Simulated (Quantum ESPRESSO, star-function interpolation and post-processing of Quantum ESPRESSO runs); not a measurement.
# Band filling, conductivity mass and thermopower of degenerate holes in rutile TiO₂

An optical or transport experiment on a heavily doped semiconductor sees carriers at the Fermi level, not at the band edge. For TiO₂ in the rutile structure the p-type case is a chosen condition rather than an established material: the oxide tends to be n-type, and holes are hard to introduce and keep mobile. The estimate asks what its valence band would do if it held a degenerate gas of free holes. It covers only the valence-band filling, not the narrowing of the gap by doping or the dispersion of the conduction band, both of which also enter an optical shift.

| quantity | symbol | value | unit | origin |
| --- | --- | --- | --- | --- |
| temperature | T | 300 | K | chosen condition |
| hole density | p | 1.00×10²¹ | cm⁻³ | chosen condition |
| longitudinal mass of the valence valley at the Γ point | m_l | 4.22 | m₀ | computed [1] |
| transverse mass (twofold) of the valence valley at the Γ point | m_t | 2.49 | m₀ | computed [1] |
| number of equivalent valleys | g | 1 | – | computed [1] |

[1] Computed: Quantum ESPRESSO 7.5, DFT LDA, scalar-relativistic, plane waves, PseudoDojo norm-conserving pseudopotentials.

Constants: k_B = 8.6173×10⁻⁵ eV/K; ħ^2/2m_0 = 3.81 eV Å².

The masses belong to a single maximum at Γ. Tetragonal symmetry puts the longitudinal mass along the c axis and the transverse mass in the plane across it. Hole energy E is counted downward from the band edge, so that it is positive and the carrier charge is +e.

## From the ellipsoid to the Fermi energy

Near the edge the band is taken as parabolic:

E = (ħ²/2)[(k_x² + k_y²)/m_t + k_z²/m_l]

Stretching each axis by k_i = κ_i √(m_i/m_d) turns this into E = ħ²κ²/2m_d. The volume element is unchanged if √(m_l m_t²/m_d³) = 1, which fixes the mass:

m_d = (m_l m_t²)^(1/3) = (4.22 × 2.49²)^(1/3) m₀ = 2.97 m₀

With two spins and g valleys, the filled sphere at T = 0 holds

p = 2g (4πk_F³/3)/(2π)³ = g k_F³/3π²

Since 1 cm⁻³ = 10⁻²⁴ Å⁻³,

k_F = (3π²p/g)^(1/3) = (3π² × 1.00×10²¹ × 10⁻²⁴ / 1)^(1/3) Å⁻¹ = 0.3094 Å⁻¹

E₀ = ħ²k_F²/2m_d = 3.81 × 0.3094² / 2.97 eV = 0.1228 eV

## The chemical potential at 300 K

k_BT = 8.6173×10⁻⁵ × 300 eV = 0.02585 eV

Let D(E) be the density of states, N(E) its integral from the edge, and f the Fermi function. Integration by parts gives

p = ∫ D f dE = ∫ N (−df/dE) dE

N is now expanded about μ, with x = (E − μ)/k_BT. The lower limit is moved to −∞, which neglects terms of order exp(−μ/k_BT). The odd moments of −df/dx vanish, and the second is

∫ x² eˣ/(eˣ + 1)² dx = 4(1 − 1/2² + 1/3² − …) = π²/3

To second order in k_BT, therefore,

p = N(μ) + (π²/6)(k_BT)² D′(μ)

Setting this equal to N(E₀) gives

μ = E₀ − (π²/6)(k_BT)² D′/D

For a parabola D ∝ √E, so D′/D = 1/2E₀ and

μ = E₀ − (π²/12)(k_BT)²/E₀ = 0.1228 − (π²/12) × 0.02585²/0.1228 eV = 0.1183 eV

Temperature lowers the level by only 0.0045 eV.

## The conductivity mass

With a constant relaxation time τ, the Boltzmann equation gives for each axis

σ_i = 2g e²τ ∫ v_i² (−df/dE) d³k/(2π)³

Because v_i(−df/dE) = −(1/ħ)∂f/∂k_i, integration by parts leaves f times ∂v_i/ħ∂k_i = 1/m_i. Hence σ_i = pe²τ/m_i at any temperature and filling of the parabola. The average over the three axes defines m_c:

m_c = pe²τ/σ = 3/(1/m_l + 2/m_t) = 3/(1/4.22 + 2/2.49) m₀ = 2.88 m₀

On this parabola a single crystal would show the two separate masses, with easier conduction across the c axis.

## The thermopower

The same equation gives

S = (1/eT) ∫ σ(E)(E − μ)(−df/dE) dE / ∫ σ(E)(−df/dE) dE

Expanding σ(E) about μ and keeping the first surviving term in each integral gives Mott's formula:

S = (π²/3)(k_B²T/e) d ln σ/dE

Here σ(E) ∝ Dv² ∝ k³/m(E). For a parabola this is E^(3/2), with logarithmic derivative 3/2E. Taken at E₀,

S = (π²/2)(k_B/e)(k_BT/E₀) = (π²/2) × 8.6173×10⁻⁵ × 10⁶ × 0.02585/0.1228 μV/K = 89.5 μV/K

The ratio t = k_BT/E₀ is about 0.2, so the next term deserves a check. The fourth moment of −df/dx is 7π⁴/15. With u = k_BT/μ and σ ∝ E^(3/2),

S = (k_B/e)[(π²/2)u − (7π⁴/240)u³]/[1 + (π²/8)u²]

Inserting u = t(1 + π²t²/12) and collecting terms to t³ gives

S = (π²/2)(k_B/e) t (1 − π²t²/10)

Mott's formula is thus about 4% high on this parabola. The error bar takes this in.

## How far the parabola can be trusted

Kane's form supplies a measure of bending:

E(1 + αE) = ħ²k²/2m_d

At k_F the right side is E₀, and the quadratic equation gives

E_F = [√(1 + 4αE₀) − 1]/2α ≈ E₀(1 − αE₀)

Differentiating with respect to k gives the velocity mass ħk/v = m(1 + 2αE_F). In Mott's formula,

d ln σ/dE = (3/2)(1 + 2αE)/[E(1 + αE)] − 2α/(1 + 2αE) ≈ (3/2E₀)(1 + 2αE₀/3)

To first order, a bend αE₀ therefore lowers the Fermi energy by that fraction, raises the mass by twice it and raises the thermopower by two thirds of it.

No α is fitted here, but its size can be judged. A cosine band of period a follows

E ≈ (ħ²k²/2m)[1 − (ka)²/12]

For periods of roughly 3 to 5 Å, usual in simple oxides, k_F a is about 1 to 1.5, and the energy falls some 10 to 20% below the parabola. This argues for αE₀ near 0.15. The opposite sign is also possible: if repulsion from lower oxygen 2p bands makes the edge heavy, its upward push on the band grows as k² near Γ but more slowly farther out, and the band steepens. Another valence band within about 0.1 eV of the edge would take up holes, lower μ and probably raise S. I therefore keep the worked values and allow for bending either way.

## Committed values

- **Chemical potential:** 0.118 eV into the valence band, ± 0.03 eV. Bending accounts for about 0.02 eV, and the rest allows for a further band.
- **Conductivity mass:** 2.88 m₀, ± 0.9 m₀, from a change of about 30% for the assumed bend.
- **Thermopower:** +89.5 μV/K, ± 15 μV/K, from bending, a possible further band and the truncation of Mott's formula.

These bars apply to free holes in the LDA bands of a rigid lattice with constant τ. A measurement could fall well outside them. In so polar an oxide, holes may be dressed by the lattice or trapped as small polarons, for which a Fermi sphere is the wrong starting point. Even for free holes, τ ∝ E^r replaces the factor 3/2 in the thermopower by 3/2 + r, so scattering with r = −1/2 would lower S by a third.

## Two of the three bars failed

| quantity | this estimate | held against | unit | estimate less reference |
| --- | --- | --- | --- | --- |
| chemical potential from the band edge, parabolic | 0.1183 | 0.1601 (a) | eV | −0.0418 (−26 %) |
| conductivity mass ne²τ/σ | 2.88 | 2.02 (a) | m₀ | +0.860 (+43 %) |
| thermopower, parabolic | 89.5 | 61.9 (a) | μV/K | +27.6 (+45 %) |

(a) Full calculation: star-function interpolation and post-processing of Quantum ESPRESSO runs, DFT LDA, scalar-relativistic, plane waves, PseudoDojo norm-conserving pseudopotentials.

The chemical potential misses by 0.0418 eV against a bar of 0.03 eV, and the thermopower by 27.6 μV/K, nearly twice its bar. The conductivity mass is caught only at the very edge of a wide one.

The reference uses the same functional, rigid bands and a constant τ, so the misses come mainly from how the valence band is described on the two sides. I judged that the band would most likely flatten away from Γ; the misses have the opposite sign. The bars were also inconsistent. I allowed the conductivity mass 30%, but a common error in all the masses carries over in full to the thermopower, which I gave only about 17%.

Such a common error fits the pattern. On a parabola at fixed p, E₀ ∝ 1/m, m_c ∝ m and S ∝ m. The reference has a conductivity mass and a thermopower each about 30% below mine, and a chemical potential about 35% above. All three point to an effective mass roughly 0.7 times the one used.

Kane's form with negative α does not fit as well: to first order, a bend that lowers the mass by 30% raises E_F by only 15% and lowers S by 10%. A second valence band is not the cause either: it would lower μ, and the next bands computed at Γ lie roughly 0.5 eV below the edge, out of reach of these holes.

The interpolated band of the full calculation is lighter than the edge masses imply, even at low filling: for a dilute gas of holes at 300 K its density-of-states mass is only about 2.5 m₀, against the 2.97 m₀ worked out from the edge masses. A band that is heaviest close to Γ and steepens farther out would give this pattern. The reference has a limit of its own. It interpolates from a 10 × 10 × 14 mesh, and for the periods of 3 to 5 Å assumed earlier k_F spans only about two mesh steps, so an interpolation error close to Γ may account for part of the difference.

## What limits the estimate

The limiting input is the pair of edge masses, used here for the whole pocket. If both are 10% too heavy, E₀ comes out about 10% too low, and m_c and S 10% too high. The density matters less to the error, because it is a chosen condition.

Within this rigid-band model, the fuller calculation puts the level about 0.16 eV into the band, with a conductivity mass near 2 m₀ and a thermopower near 62 μV/K. Those are the values to prefer over mine, but they are not measurements. The cell was held at its measured size, with the starting structure taken from the Crystallography Open Database, and dopants neither shift nor smear the band edge.

Wall times in the study that this comes from, which may hold more runs than are used here (Quantum ESPRESSO's pw.x, LDA, TiO2, 6 atoms, cutoff 84 Ry), all on 4 MPI ranks of Arm Neoverse V1, shared host:

| run | k-mesh | dense mesh | wall time |
| --- | --- | --- | --- |
| SCF | 6×6×10 | – | 1.8 min |
| states at fixed density | 10×10×14 | 10×10×14 | 79 s |
| bands at fixed density | – | – | 95 s |

Each time is that of one step. Some steps read the files of earlier runs, which need not all be listed here.
